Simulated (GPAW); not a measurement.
# MgTe: second-harmonic generation and kin

Aim: the second-order susceptibility of MgTe, which has no centre of inversion.

Program: GPAW 26.7.0. Level of theory: DFT, LDA, plane-wave PAW (GPAW data sets), scalar-relativistic, independent-particle second-harmonic generation. Results are calculated unless marked as measured.

## Step 1: The structure

Symmetry: P6_3mc, No. 186, hexagonal system. Conventional cell: a = 4.520 Å, b = 4.520 Å, c = 7.330 Å, α = 90.00°, β = 90.00°, γ = 120.00°. Nearest to Te lie 4 Mg at 2.74 to 2.82 Å. Nearest to Mg lie 4 Te at 2.74 to 2.82 Å. Farther neighbours and most contacts between anions are not listed.

## Step 2: Ground state

The self-consistent density comes first; it also tells whether there is a gap, which decides the occupations and the need for a Drude term.

This step: DFT, LDA, plane-wave PAW (GPAW data sets), scalar-relativistic, ground state (GPAW 26.7.0).

gs.py

```python
from ase import Atoms
from ase.dft.bandgap import bandgap
from gpaw import GPAW, PW, FermiDirac

atoms = Atoms(['Te', 'Te', 'Mg', 'Mg'],
              cell=[[4.519999999997, 0.000000000000, 0.000000000000],
                    [-2.259999999998, 3.914434825103, 0.000000000000],
                    [0.000000000000, 0.000000000000, 7.330000000000]],
              scaled_positions=[[0.666666666667, 0.333333333333, 0.885000000000],
                                [0.333333333333, 0.666666666667, 0.385000000000],
                                [0.666666666667, 0.333333333333, 0.500000000000],
                                [0.333333333333, 0.666666666667, 0.000000000000]],
              pbc=[True, True, True])
atoms.calc = GPAW(mode=PW(400), xc='LDA', kpts={'size': (6, 6, 3), 'gamma': True},
                  occupations=FermiDirac(0.05), maxiter=150, txt='gs.txt')
print('energy (eV)', atoms.get_potential_energy())
print('Fermi level (eV)', atoms.calc.get_fermi_level())
print('valence electrons', atoms.calc.get_number_of_electrons())
print('gap (eV)', bandgap(atoms.calc, output=None)[0])
print('direct gap (eV)', bandgap(atoms.calc, direct=True, output=None)[0])
atoms.calc.write('gs.gpw')
```

Launch:

```bash
OMP_NUM_THREADS=1 python gs.py
```

Numbers of over 12 decimals in the logs are rounded to 6 here.

The log of the run:

```text
__  _  _
 | _ |_)|_||  |
 |__||  | ||/\| - 26.7.0

Versions:
  Python: 3.12.14
  ASE:    3.29.0
  Numpy:  2.5.5
  Scipy:  1.18.1
  Libxc:  7.0.0

Input parameters:
  mode=PW(ecut=400.0),
  kpts=MonkhorstPack(size=(6, 6, 3), gamma=True),
  maxiter=150,
  occupations=Occupations(name='fermi-dirac', width=0.05, fixmagmom=False),
  xc=XC(name='LDA')

Diagonalizing LCAO Hamiltonian
Converting LCAO to pw mode

            Te
[...]
|          8 |        -8.280 |     2.000 |
|          9 |        -7.631 |     2.000 |
[...]
|         22 |         8.378 |     0.000 |
|         23 |         9.463 |     0.000 |

Gap: 2.329 eV
Transition (v -> c):
  (s=0, k=0, n=15, [0.00, 0.00, 0.00]) -> (s=0, k=0, n=16, [0.00, 0.00, 0.00])
No difference between direct/indirect transitions

--- standard output ---
energy (eV) -14.774439
Fermi level (eV) 3.224473
valence electrons 32.0
gap (eV) 2.329094
direct gap (eV) 2.329094
[key lines of the parts left out:]
Converged in 8 steps
Free energy:     -14.774439
dipole moment: (-0.000061, -0.000115, -4.194141)  # |e|*Ang
```

Wall time 17 s (1 thread of Arm Neoverse V1, shared host); peak memory 0.16 GiB.

This step gave:

- energy: -14.77 eV
- Fermi energy: 3.224 eV
- gap on the k-mesh: 2.329 eV
- direct gap on the mesh: 2.329 eV
- electrons: 32

There is a gap, 2.33 eV on this mesh (points off the mesh can give less).

## Step 3: Momentum matrix elements

First the matrix elements, on the mesh without point-group folding.

This step: DFT, LDA, plane-wave PAW (GPAW data sets), scalar-relativistic, bands at fixed density, momentum matrix elements (GPAW 26.7.0).

nlo.py

```python
from ase.dft.bandgap import bandgap
from gpaw import GPAW, FermiDirac
from gpaw.nlopt.matrixel import make_nlodata

calc = GPAW('gs.gpw').fixed_density(kpts={'size': (6, 6, 4), 'gamma': False}, nbands=38, convergence={'bands': 32},
                                    occupations=FermiDirac(0.001), symmetry={'point_group': False, 'time_reversal': True}, txt='nlo.txt')
print('gap (eV)', bandgap(calc, output=None)[0])
print('direct gap (eV)', bandgap(calc, direct=True, output=None)[0])
print('top band over the Fermi level (eV)', min(calc.get_eigenvalues(kpt=k)[31] for k in range(len(calc.get_ibz_k_points()))) - calc.get_fermi_level())
calc.write('nlo.gpw', mode='all')
make_nlodata('nlo.gpw', ni=4, nf=32).write('mml.npz')
```

Launch:

```bash
OMP_NUM_THREADS=1 python nlo.py
```

The log of the run:

```text
Diagonalizing LCAO Hamiltonian
Converting LCAO to pw mode
convergence criteria:
- Maximum integral of absolute [eigenst]ate change: 4e-08 eV^2 / valence electron
maximum number of iterations: 150

SCF iterations
|iter     |      energy | eigst |  dens |
|iter:   1||             | +2.20 |       |
|iter:   2||             | +1.08 |       |
|iter:   3||             | +0.12 |       |
[...]
|iter:  12||             | -6.79 |       |
|iter:  13||             | -7.37 |       |
|iter:  14||             | -7.87c|       |
SCF steps: 14
  __  _  _
 | _ |_)|_||  |
[...]
Versions:
  Python: 3.12.14
  ASE:    3.29.0
  Numpy:  2.5.5
  Scipy:  1.18.1
  Libxc:  7.0.0

Input parameters:
  mode=PW(ecut=400.0),
  convergence={'bands': 32},
  gpts=array([21, 21, 35]),
  kpts=MonkhorstPack(size=(6, 6, 4), gamma=False),
  maxiter=150,
  nbands=38,
  occupations=Occupations(name='fermi-dirac', width=0.001, fixmagmom=False),
  parallel={},
  symmetry=Symmetry(point_group=False),
  xc=XC(name='LDA')

--- standard output ---
gap (eV) 3.024490
direct gap (eV) 3.024490
top band over the Fermi level (eV) 9.777107
At least 0.01 GB of memory is required on master.
Calculating momentum matrix elements for spin channel 0.
5.929029s |----------------------------------------| Time: 2.971s
```

It took 2.5 min on 1 thread; peak memory 0.3 GiB.

Numbers from this step:

* direct gap on the mesh: 3.024 eV

## Step 4: Second-harmonic generation

χ(2) couples two photons to one and vanishes in a crystal with a centre of inversion.

This step: DFT, LDA, plane-wave PAW (GPAW data sets), scalar-relativistic, independent-particle second-harmonic generation (GPAW 26.7.0).

shg.py

```python
import numpy as np
from gpaw.mpi import world
from gpaw.nlopt.basic import NLOData
from gpaw.nlopt.shg import get_shg

nlodata = NLOData.load('mml.npz', comm=world)
w = np.linspace(0.05, 6, 121)
for pol in ['xxz', 'zxx', 'zzz']:
    x = get_shg(nlodata, freqs=w, eta=0.1, pol=pol, eshift=0, gauge='lg', out_name=f'shg_{pol}.npy')
    np.savetxt(f'shg_{pol}.txt', np.c_[w, x[1].real * 1e12, x[1].imag * 1e12], fmt='%.5g', header='eV, Re and Im chi(2) in pm/V')
```

Launch:

```bash
OMP_NUM_THREADS=1 python shg.py
```

The log of the run:

```text

--- standard output ---
Calculating SHG spectrum (in 1 cores).
Calculation in the lg gauge for element xxz.
At least 15.50 MB of memory is required.
19.069330s |----------------------------------------| Time: 9.656s

Calculating SHG spectrum (in 1 cores).
Calculation in the lg gauge for element zxx.
At least 15.50 MB of memory is required.
19.004974s |----------------------------------------| Time: 9.475s

Calculating SHG spectrum (in 1 cores).
Calculation in the lg gauge for element zzz.
At least 15.50 MB of memory is required.
18.924105s |----------------------------------------| Time: 9.480s
```

The job ended after 29 s (1 thread; peak memory 0.1 GiB).

This step gave:

```
largest chi(2) component at low energy : 26.71 pm/V
largest chi(2) at a resonance          : 294.3 pm/V
```

Sum at mesh points, not converged in k. Table of |χ(2)(−2ω;ω,ω)| by pump photon energy:

```tsv
pump photon energy (eV)	xxz (pm/V)	zxx (pm/V)	zzz (pm/V)
0.2	11.6	17.5	27.1
0.4	12.1	18.2	28.4
0.6	13.1	19.5	30.8
0.8	14.6	21.7	34.8
1.0	17.0	25.1	41.4
1.2	21.1	30.8	53.1
1.4	28.9	41.4	77.1
1.6	29.5	57.9	84.2
1.8	43.4	72.6	143
2.0	83.1	111	199
2.2	127	155	122
2.4	129	142	149
2.6	102	94.2	185
2.8	150	148	269
3.0	101	187	182
3.2	91.3	92.5	206
3.4	113	92.2	282
3.6	62.2	71.0	63.7
3.8	67.8	15.5	171
4.0	52.2	70.4	106
4.2	30.0	52.4	44.8
4.4	32.9	40.7	38.5
4.6	26.7	13.0	24.6
4.8	21.2	9.83	22.0
5.0	40.8	9.81	12.2
5.2	14.6	22.6	40.4
5.4	9.28	23.7	74.0
5.6	6.35	18.1	45.5
5.8	5.61	12.8	20.5
6.0	7.63	22.2	17.8
```

## Step 5: Shift current

The shift current is the intrinsic part of the bulk photovoltaic effect.

This step: DFT, LDA, plane-wave PAW (GPAW data sets), scalar-relativistic, independent-particle shift current (GPAW 26.7.0).

shift.py

```python
import numpy as np
from gpaw.mpi import world
from gpaw.nlopt.basic import NLOData
from gpaw.nlopt.shift import get_shift

nlodata = NLOData.load('mml.npz', comm=world)
w = np.linspace(0.0, 8, 121)
for pol in ['xxz', 'zxx', 'zzz']:
    x = get_shift(nlodata, freqs=w, eta=0.2, pol=pol, eshift=0, Etol=0.01, out_name=f'shift_{pol}.npy')
    np.savetxt(f'shift_{pol}.txt', np.c_[w, x[1].real * 1e6], fmt='%.5g', header='eV, sigma in uA/V^2')
```

Launch:

```bash
OMP_NUM_THREADS=1 python shift.py
```

The log of the run:

```text

--- standard output ---
Calculating shift current (in 1 cores).
Calculation for element xxz.
At least 15.50 MB of memory is required.
0.477339s |----------------------------------------| Time: 0.226s

Calculating shift current (in 1 cores).
Calculation for element zxx.
At least 15.50 MB of memory is required.
0.453512s |----------------------------------------| Time: 0.224s

Calculating shift current (in 1 cores).
Calculation for element zzz.
At least 15.50 MB of memory is required.
0.431677s |----------------------------------------| Time: 0.214s
```

It took 1.5 s on 1 thread; peak memory 0.1 GiB.

Read-outs, printed or worked out from the files:

| Property | Result |
| --- | --- |
| largest shift conductivity in size | 50.66 uA/V² |

Sum at mesh points, not converged in k. The shift-current conductivity by photon energy; values in uA/V²:

```tsv
photon energy (eV)	xxz	zxx	zzz
0.00	0	0	0
0.25	0.0240	0.0184	-0.0610
0.50	0.0488	0.0373	-0.124
0.75	0.0752	0.0572	-0.192
1.00	0.104	0.0786	-0.267
1.25	0.137	0.102	-0.355
1.50	0.176	0.130	-0.460
1.75	0.222	0.162	-0.592
2.00	0.281	0.202	-0.766
2.25	0.359	0.256	-1.02
2.50	0.468	0.346	-1.43
2.75	0.639	0.559	-2.30
3.00	0.945	1.12	-4.28
3.25	1.59	0.872	-5.21
3.50	2.76	0.614	-9.17
3.75	2.66	-1.04	-17.9
4.00	4.67	-3.94	-26.1
4.25	10.7	-6.33	-18.6
4.50	16.8	5.76	-16.5
4.75	21.7	27.3	-24.5
5.00	25.8	34.2	-39.0
5.25	20.1	26.4	-46.9
5.50	15.0	20.0	-49.2
5.75	12.6	14.3	-43.7
6.00	9.85	16.4	-39.9
6.25	9.90	10.8	-30.3
6.50	7.07	9.98	-25.3
6.75	2.96	10.9	-23.8
7.00	-2.38	10.6	-17.7
7.25	2.13	7.51	-8.81
7.50	6.63	4.60	-4.70
7.75	10.2	3.44	-5.51
8.00	10.8	2.15	-4.06
```

## Step 6: Scissors in SHG of 1 eV

A scissors shift moves all empty bands up rigidly, as a cheap stand-in for the quasiparticle correction.

This step: DFT, LDA, plane-wave PAW (GPAW data sets), scalar-relativistic, independent-particle second-harmonic generation (GPAW 26.7.0).

shg.py

```python
import numpy as np
from gpaw.mpi import world
from gpaw.nlopt.basic import NLOData
from gpaw.nlopt.shg import get_shg

nlodata = NLOData.load('mml.npz', comm=world)
w = np.linspace(0.05, 6, 121)
for pol in ['xxz', 'zxx']:
    x = get_shg(nlodata, freqs=w, eta=0.2, pol=pol, eshift=1, gauge='lg', out_name=f'shg_{pol}.npy')
    np.savetxt(f'shg_{pol}.txt', np.c_[w, x[1].real * 1e12, x[1].imag * 1e12], fmt='%.5g', header='eV, Re and Im chi(2) in pm/V')
```

Launch:

```bash
OMP_NUM_THREADS=1 python shg.py
```

The log of the run:

```text

--- standard output ---
Calculating SHG spectrum (in 1 cores).
Calculation in the lg gauge for element xxz.
At least 15.50 MB of memory is required.
18.903214s |----------------------------------------| Time: 9.438s

Calculating SHG spectrum (in 1 cores).
Calculation in the lg gauge for element zxx.
At least 15.50 MB of memory is required.
19.007395s |----------------------------------------| Time: 9.467s
```

Wall time 20 s (1 thread); peak memory 0.1 GiB.

Numbers from this step:

- largest chi(2) component at low energy: 10.47 pm/V
- largest chi(2) at a resonance: 85.72 pm/V

Sum at mesh points, not converged in k. Table of |χ(2)(−2ω;ω,ω)| by pump photon energy:

```tsv
pump photon energy (eV)	xxz (pm/V)	zxx (pm/V)
0.2	7.14	10.6
0.4	7.35	10.8
0.6	7.70	11.3
0.8	8.25	12.1
1.0	9.03	13.1
1.2	10.2	14.7
1.4	11.8	16.9
1.6	14.2	20.3
1.8	18.0	25.7
2.0	22.4	33.9
2.2	28.2	45.2
2.4	41.6	59.0
2.6	62.1	78.2
2.8	74.7	83.7
3.0	74.3	78.7
3.2	77.8	72.8
3.4	73.6	85.6
3.6	59.2	65.0
3.8	55.7	48.0
4.0	58.0	42.3
4.2	46.5	20.3
4.4	35.7	22.3
4.6	28.8	27.7
4.8	27.8	29.0
5.0	25.9	24.2
5.2	26.7	13.2
5.4	22.8	2.31
5.6	15.2	7.43
5.8	11.6	11.0
6.0	9.04	6.17
```

The low-energy χ(2) zxx goes from 17.3 to 10.5 pm/V, at about the same cost with the bands' step included (this step alone took 20 s, against 29 s).

## Step 7: What came out

```
largest chi(2) component at low energy (second-harmonic generation, zzz) : 26.7 pm/V
largest shift conductivity in size (shift current)                       : 50.7 uA/V²
largest chi(2) component at low energy (scissors in SHG of 1 eV, zxx)    : 10.5 pm/V
```

In words: χ(2) at low energy, read on the largest component that both runs hold, moves in “scissors in SHG of 1 eV” (-39 %). The largest component at low energy is 26.7 pm/V; the highest resonance of the components run reaches 294 pm/V on the program's fine grid, a height that hangs on mesh and broadening. Heights and fine structure depend on the k-mesh and the broadening typed. These are independent-particle sums without local fields or excitons; the scissors shift is typed, and χ(2) falls as the gap grows. Far below the gap xxz and zxx should agree (Kleinman symmetry); they don't here, so these values are doubtful. Spin-orbit coupling is left out although heavy atoms are present. Second-order sums converge slowly in k, and this mesh is coarse, so single components can be off by a large factor.

[Machine, clock and banner lines and Python warnings are left out of the logs.]

[Logs are printed without paths, hosts, clocks, repeated set-up lines and the standing remarks that a program may print on its own settings, such as how far it seeks lower states.]

[Hosts, paths, dates, database ids (printed as entryN), source tags and the programs' standing remarks are cut or masked in the printed files.]
